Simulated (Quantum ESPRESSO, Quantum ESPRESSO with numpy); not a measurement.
# ZnSe (Stilleite) under biaxial strain, [111] free, part 2 of 2

How do the gap, the valleys and the masses of ZnSe (Stilleite) change in a film strained to its substrate, grown along [111]? The cell was relaxed beforehand at this level; its volume lies 3.5 % over that of the starting entry.

Quantum ESPRESSO 7.5; DFT PBE, spin-orbit coupling, plane waves, PseudoDojo fully relativistic norm-conserving pseudopotentials, table fr-pbe-0.4-standard.

So far, gap (eV): step 4 (band edges, strain +0 %) 1.03; step 6 (strain -0.005) 1.04; step 8 (strain 0.005) 0.987; step 10 (strain -0.01) 1.05; step 12 (strain 0.01) 0.944.

## (14) Band edges, strain -2 %

Input file bands.in:

```
&control
  verbosity = 'high'
   calculation = 'bands'
   prefix = 'x'
   outdir = './tmp'
   pseudo_dir = './pseudo'
/
&system
  nbnd = 52
   ibrav = 0
   nat = 2
   ntyp = 2
   ecutwfc = 86.0
   occupations = 'smearing'
   smearing = 'gaussian'
   degauss = 0.001
   noncolin = .true.
   lspinorb = .true.
/
&electrons
  diago_full_acc = .true.
  diago_thr_init = 1.0d-9
   conv_thr = 1.0d-10
   mixing_beta = 0.7
   electron_maxstep = 100
/
ATOMIC_SPECIES
 Zn     65.3800  Zn.upf
 Se     78.9710  Se.upf
CELL_PARAMETERS angstrom
     0.062919263    2.871706127    2.871706127
     2.871706127    0.062919263    2.871706127
     2.871706127    2.871706127    0.062919263
ATOMIC_POSITIONS crystal
 Zn    -0.001860836  -0.001860836  -0.001860836
 Se     0.751860836   0.751860836   0.751860836
K_POINTS crystal
 106
   0.000000000  0.000000000  0.000000000 1
   0.000080111  0.003656370  0.003656370 1
   0.003656370  0.000080111  0.003656370 1
   0.003656370  0.003656370  0.000080111 1
   0.002642091  0.002642091  0.005170888 1
  -0.002528797  0.002528797  0.000000000 1
   0.002642091  0.005170888  0.002642091 1
  -0.002528797  0.000000000  0.002528797 1
      [... 98 more points cut here ...]
```

The run is started by

```sh
$ OMP_NUM_THREADS=1 mpirun -n 4 pw.x -nk 4 -in bands.in > bands.out
```

Wall time 2.1 min (4 MPI ranks of Arm Neoverse V1, shared host); peak memory 0.14 GiB.

Principal masses from central differences at 0.008 and 0.03 1/Å; none where several bands meet, where no mass tensor could be fitted or where the gap at the point is too small for a parabola; 0.04 and 0.08 1/Å away from Γ, extrapolated to zero step, since the plane-wave count jumps with k. Band extrema:

```
      band  point  k1  k2  k3  valleys in the zone  degeneracy  E - E_VBM (eV)  direct gap there (eV)  m1 (m_e)  m2 (m_e)  m3 (m_e)  DOS mass of one valley (m_e)  conductivity mass (m_e)  non-parabolicity (1/eV)
conduction      Γ   0   0   0                    1           2           1.052                  1.052    0.0893    0.0945    0.0945                        0.0927                   0.0927                     0.86
   valence      Γ   0   0   0                    1           2               0                  1.052     0.144     0.144      1.37                         0.305                    0.205                        -
```

The gap is 1.052 eV, +22 meV against the first member of the series.

## (15) Cell, strain +2 %

The cell differs from the one that the last finished run ended in (a 4.062 → 4.048 Å, b 4.062 → 4.048 Å, c 4.062 → 4.048 Å, α 58.5 → 61.4°, β 58.5 → 61.4°, γ 58.5 → 61.4°).

Input file relax.in:

```
&control
   calculation = 'relax'
   prefix = 'x'
   outdir = './tmp'
   pseudo_dir = './pseudo'
   tprnfor = .true.
   tstress = .true.
   forc_conv_thr = 1.5d-04
   etot_conv_thr = 1.0d-06
   nstep = 40
/
&system
   ibrav = 0
   nat = 2
   ntyp = 2
   ecutwfc = 86.0
   occupations = 'smearing'
   smearing = 'gaussian'
   degauss = 0.001
   noncolin = .true.
   lspinorb = .true.
/
&electrons
   conv_thr = 1.0d-10
   mixing_beta = 0.7
   electron_maxstep = 100
/
&ions
/
ATOMIC_SPECIES
 Zn     65.3800  Zn.upf
 Se     78.9710  Se.upf
CELL_PARAMETERS angstrom
    -0.061041754    2.862389472    2.862389472
     2.862389472   -0.061041754    2.862389472
     2.862389472    2.862389472   -0.061041754
ATOMIC_POSITIONS crystal
 Zn     0.000000000   0.000000000   0.000000000
 Se     0.750000000   0.750000000   0.750000000
K_POINTS automatic
 6 6 6 0 0 0
```

The run is started by

```sh
$ OMP_NUM_THREADS=1 mpirun -n 4 pw.x -nk 4 -in relax.in > relax.out
```

Elapsed: 4.8 min, on 4 MPI ranks; peak memory 0.19 GiB; 19 min of CPU time.

With a free strain of -1.20 %, built into this cell, the stress on the free axis is gone.

## (16) Band edges, strain +2 %

Input file bands.in:

```
&control
  verbosity = 'high'
   calculation = 'bands'
   prefix = 'x'
   outdir = './tmp'
   pseudo_dir = './pseudo'
/
&system
  nbnd = 52
   ibrav = 0
   nat = 2
   ntyp = 2
   ecutwfc = 86.0
   occupations = 'smearing'
   smearing = 'gaussian'
   degauss = 0.001
   noncolin = .true.
   lspinorb = .true.
/
&electrons
  diago_full_acc = .true.
  diago_thr_init = 1.0d-9
   conv_thr = 1.0d-10
   mixing_beta = 0.7
   electron_maxstep = 100
/
ATOMIC_SPECIES
 Zn     65.3800  Zn.upf
 Se     78.9710  Se.upf
CELL_PARAMETERS angstrom
    -0.061041754    2.862389472    2.862389472
     2.862389472   -0.061041754    2.862389472
     2.862389472    2.862389472   -0.061041754
ATOMIC_POSITIONS crystal
 Zn     0.001618423   0.001618423   0.001618423
 Se     0.748381577   0.748381577   0.748381577
K_POINTS crystal
 106
   0.000000000  0.000000000  0.000000000 1
  -0.000077721  0.003644507  0.003644507 1
   0.003644507 -0.000077721  0.003644507 1
   0.003644507  0.003644507 -0.000077721 1
   0.002522099  0.002522099  0.005154112 1
  -0.002632013  0.002632013  0.000000000 1
   0.002522099  0.005154112  0.002522099 1
  -0.002632013  0.000000000  0.002632013 1
      [... 98 more points cut here ...]
```

The run is started by

```sh
$ OMP_NUM_THREADS=1 mpirun -n 4 pw.x -nk 4 -in bands.in > bands.out
```

Elapsed: 2.2 min, on 4 MPI ranks; peak memory 0.14 GiB.

Principal masses from central differences at 0.008 and 0.03 1/Å; none where several bands meet, where no mass tensor could be fitted or where the gap at the point is too small for a parabola; 0.04 and 0.08 1/Å away from Γ, extrapolated to zero step, since the plane-wave count jumps with k; none for the valence maximum, since another band lies close below it and the curvature changes within a few kT or between the two step lengths. Band extrema:

```
      band  point  k1  k2  k3  valleys in the zone  degeneracy  E - E_VBM (eV)  direct gap there (eV)  m1 (m_e)  m2 (m_e)  m3 (m_e)  DOS mass of one valley (m_e)  conductivity mass (m_e)  non-parabolicity (1/eV)
conduction      Γ   0   0   0                    1           2          0.8592                 0.8592    0.0817    0.0817    0.0827                         0.082                    0.082                        1
   valence      Γ   0   0   0                    1           2               0                 0.8592         -         -         -                             -                        -                        -
```

The gap is 0.859 eV, -170 meV against the first member of the series.

## (17) Cell, strain -3 %

The cell differs from the one that the last finished run ended in (a 4.048 → 4.067 Å, b 4.048 → 4.067 Å, c 4.048 → 4.067 Å, α 61.4 → 57.8°, β 61.4 → 57.8°, γ 61.4 → 57.8°).

Changes to relax.in since step 15:

```diff
@@ -33,5 +33,5 @@
 CELL_PARAMETERS angstrom
-    -0.061041754    2.862389472    2.862389472
-     2.862389472   -0.061041754    2.862389472
-     2.862389472    2.862389472   -0.061041754
+     0.095035191    2.875160965    2.875160965
+     2.875160965    0.095035191    2.875160965
+     2.875160965    2.875160965    0.095035191
 ATOMIC_POSITIONS crystal
```

The run is started by

```sh
$ OMP_NUM_THREADS=1 mpirun -n 4 pw.x -nk 4 -in relax.in > relax.out
```

The job ended after 4.6 min (4 MPI ranks; peak memory 0.18 GiB).

With a free strain of +1.97 %, built into this cell, the stress on the free axis is gone.

## (18) Band edges, strain -3 %

Input file bands.in:

```
&control
  verbosity = 'high'
   calculation = 'bands'
   prefix = 'x'
   outdir = './tmp'
   pseudo_dir = './pseudo'
/
&system
  nbnd = 52
   ibrav = 0
   nat = 2
   ntyp = 2
   ecutwfc = 86.0
   occupations = 'smearing'
   smearing = 'gaussian'
   degauss = 0.001
   noncolin = .true.
   lspinorb = .true.
/
&electrons
  diago_full_acc = .true.
  diago_thr_init = 1.0d-9
   conv_thr = 1.0d-10
   mixing_beta = 0.7
   electron_maxstep = 100
/
ATOMIC_SPECIES
 Zn     65.3800  Zn.upf
 Se     78.9710  Se.upf
CELL_PARAMETERS angstrom
     0.095035191    2.875160965    2.875160965
     2.875160965    0.095035191    2.875160965
     2.875160965    2.875160965    0.095035191
ATOMIC_POSITIONS crystal
 Zn    -0.002872503  -0.002872503  -0.002872503
 Se     0.752872503   0.752872503   0.752872503
K_POINTS crystal
 106
   0.000000000  0.000000000  0.000000000 1
   0.000121003  0.003660769  0.003660769 1
   0.003660769  0.000121003  0.003660769 1
   0.003660769  0.003660769  0.000121003 1
   0.002674116  0.002674116  0.005177109 1
  -0.002502993  0.002502993  0.000000000 1
   0.002674116  0.005177109  0.002674116 1
  -0.002502993  0.000000000  0.002502993 1
      [... 98 more points cut here ...]
```

The run is started by

```sh
$ OMP_NUM_THREADS=1 mpirun -n 4 pw.x -nk 4 -in bands.in > bands.out
```

Wall time 1.9 min (4 MPI ranks); peak memory 0.14 GiB.

Principal masses from central differences at 0.008 and 0.03 1/Å; none where several bands meet, where no mass tensor could be fitted or where the gap at the point is too small for a parabola; 0.04 and 0.08 1/Å away from Γ, extrapolated to zero step, since the plane-wave count jumps with k. Band extrema:

```
      band  point  k1  k2  k3  valleys in the zone  degeneracy  E - E_VBM (eV)  direct gap there (eV)  m1 (m_e)  m2 (m_e)  m3 (m_e)  DOS mass of one valley (m_e)  conductivity mass (m_e)  non-parabolicity (1/eV)
conduction      Γ   0   0   0                    1           2           1.039                  1.039    0.0886    0.0978    0.0978                        0.0946                   0.0945                     0.85
   valence      Γ   0   0   0                    1           2               0                  1.039     0.145     0.145      1.36                         0.307                    0.207                        -
```

The gap is 1.039 eV, +9 meV against the first member of the series.

## (19) Cell, strain +3 %

The cell differs from the one that the last finished run ended in (a 4.067 → 4.048 Å, b 4.067 → 4.048 Å, c 4.067 → 4.048 Å, α 57.8 → 62.1°, β 57.8 → 62.1°, γ 57.8 → 62.1°).

Changes to relax.in since step 17:

```diff
@@ -33,5 +33,5 @@
 CELL_PARAMETERS angstrom
-     0.095035191    2.875160965    2.875160965
-     2.875160965    0.095035191    2.875160965
-     2.875160965    2.875160965    0.095035191
+    -0.090599125    2.861493191    2.861493191
+     2.861493191   -0.090599125    2.861493191
+     2.861493191    2.861493191   -0.090599125
 ATOMIC_POSITIONS crystal
```

The run is started by

```sh
$ OMP_NUM_THREADS=1 mpirun -n 4 pw.x -nk 4 -in relax.in > relax.out
```

It took 4.6 min on 4 MPI ranks; peak memory 0.19 GiB.

With a free strain of -1.74 %, built into this cell, the stress on the free axis is gone.

## (20) Band edges, strain +3 %

Input file bands.in:

```
&control
  verbosity = 'high'
   calculation = 'bands'
   prefix = 'x'
   outdir = './tmp'
   pseudo_dir = './pseudo'
/
&system
  nbnd = 52
   ibrav = 0
   nat = 2
   ntyp = 2
   ecutwfc = 86.0
   occupations = 'smearing'
   smearing = 'gaussian'
   degauss = 0.001
   noncolin = .true.
   lspinorb = .true.
/
&electrons
  diago_full_acc = .true.
  diago_thr_init = 1.0d-9
   conv_thr = 1.0d-10
   mixing_beta = 0.7
   electron_maxstep = 100
/
ATOMIC_SPECIES
 Zn     65.3800  Zn.upf
 Se     78.9710  Se.upf
CELL_PARAMETERS angstrom
    -0.090599125    2.861493191    2.861493191
     2.861493191   -0.090599125    2.861493191
     2.861493191    2.861493191   -0.090599125
ATOMIC_POSITIONS crystal
 Zn     0.002324890   0.002324890   0.002324890
 Se     0.747675110   0.747675110   0.747675110
K_POINTS crystal
 106
   0.000000000  0.000000000  0.000000000 1
  -0.000115354  0.003643366  0.003643366 1
   0.003643366 -0.000115354  0.003643366 1
   0.003643366  0.003643366 -0.000115354 1
   0.002494681  0.002494681  0.005152498 1
  -0.002657817  0.002657817  0.000000000 1
   0.002494681  0.005152498  0.002494681 1
  -0.002657817  0.000000000  0.002657817 1
      [... 98 more points cut here ...]
```

The run is started by

```sh
$ OMP_NUM_THREADS=1 mpirun -n 4 pw.x -nk 4 -in bands.in > bands.out
```

The job ended after 2.2 min (4 MPI ranks; peak memory 0.14 GiB; 8.8 min of CPU time).

Principal masses from central differences at 0.008 and 0.03 1/Å; none where several bands meet, where no mass tensor could be fitted or where the gap at the point is too small for a parabola; 0.04 and 0.08 1/Å away from Γ, extrapolated to zero step, since the plane-wave count jumps with k; none for the valence maximum, since another band lies close below it and the curvature changes within a few kT or between the two step lengths. Band extrema:

```
      band  point  k1  k2  k3  valleys in the zone  degeneracy  E - E_VBM (eV)  direct gap there (eV)  m1 (m_e)  m2 (m_e)  m3 (m_e)  DOS mass of one valley (m_e)  conductivity mass (m_e)  non-parabolicity (1/eV)
conduction      Γ   0   0   0                    1           2           0.783                  0.783    0.0798    0.0798    0.0801                        0.0799                   0.0799                      1.1
   valence      Γ   0   0   0                    1           2               0                  0.783         -         -         -                             -                        -                        -
```

The gap is 0.783 eV, -247 meV against the first member of the series.

## (21) The series

This step: DFT PBE, spin-orbit coupling, plane waves, PseudoDojo fully relativistic norm-conserving pseudopotentials, table fr-pbe-0.4-standard (Quantum ESPRESSO with numpy post-processing).

In-plane strain imposed, axis 111 free. Series, by row:

```
imposed strain  strain of the first free axis  strain of the second free axis  pressure (GPa)  volume (Å³/atom)  gap (eV)  VBM  CBM  electron conductivity mass (m_e)  hole conductivity mass (m_e)  next valence level below the top (eV)
         -0.03                        0.01974                               -            2.64             22.59     1.039    Γ    Γ                            0.0945                         0.207                                 0.1583
         -0.02                        0.01293                               -            1.71              22.9     1.052    Γ    Γ                            0.0927                         0.205                                 0.1147
         -0.01                        0.00632                               -            0.83             23.22     1.048    Γ    Γ                            0.0903                             -                                   0.06
        -0.005                        0.00317                               -            0.41             23.38      1.04    Γ    Γ                            0.0889                             -                                 0.0303
             0                              0                               -            0.01             23.54      1.03    Γ    Γ                            0.0875                         0.762                                      -
         0.005                       -0.00302                               -           -0.38             23.71    0.9869    Γ    Γ                            0.0861                             -                                 0.0294
          0.01                       -0.00607                               -           -0.75             23.87    0.9438    Γ    Γ                            0.0847                             -                                 0.0577
          0.02                       -0.01195                               -           -1.46              24.2    0.8592    Γ    Γ                             0.082                             -                                 0.1081
          0.03                       -0.01742                               -           -2.11             24.54     0.783    Γ    Γ                            0.0799                             -                                 0.1464
```

## (22) Results

```json
{
  "strain -3 %": "gap 1.039 eV, electron conductivity mass 0.0945 mₑ",
  "strain -2 %": "gap 1.052 eV, electron conductivity mass 0.0927 mₑ",
  "strain -1 %": "gap 1.048 eV, electron conductivity mass 0.0903 mₑ",
  "strain -0.5 %": "gap 1.040 eV, electron conductivity mass 0.0889 mₑ",
  "strain +0 %": "gap 1.030 eV, electron conductivity mass 0.0875 mₑ",
  "strain +0.5 %": "gap 0.987 eV, electron conductivity mass 0.0861 mₑ",
  "strain +1 %": "gap 0.944 eV, electron conductivity mass 0.0847 mₑ",
  "strain +2 %": "gap 0.859 eV, electron conductivity mass 0.082 mₑ",
  "strain +3 %": "gap 0.783 eV, electron conductivity mass 0.0799 mₑ"
}
```

Under compression the gap does not follow a straight line: it runs through 1.030, 1.040, 1.048, 1.052 and 1.039 eV. Under tension the gap changes by -83 meV for each per cent of tension (line through 5 points, worst residual 4 meV). At small strain the free axis responds with -0.62 times the imposed strain. The strain splits the valence top: the next level lies 60 meV below it at -1 % and 58 meV below it at +1 %. The structure type is kept, and no dislocations or phase changes relieve the strain. Valleys keep the names that they have in the unstrained crystal. Masses in the series are curvatures where the edge is a single band and thermal averages where it is degenerate or crowded, so they are not all alike in kind. Semilocal functionals usually give gaps that are too small, and light masses that are too light along with them.

[Launcher and loader lines and one remark on files are left out of these logs.]

[Logs are printed without paths, hosts, clocks, repeated set-up lines and the standing remarks that a program may print on its own settings, such as how far it seeks lower states.]

[Hosts, paths, dates, database ids (printed as entryN), source tags and the programs' standing remarks are cut or masked in the printed files.]
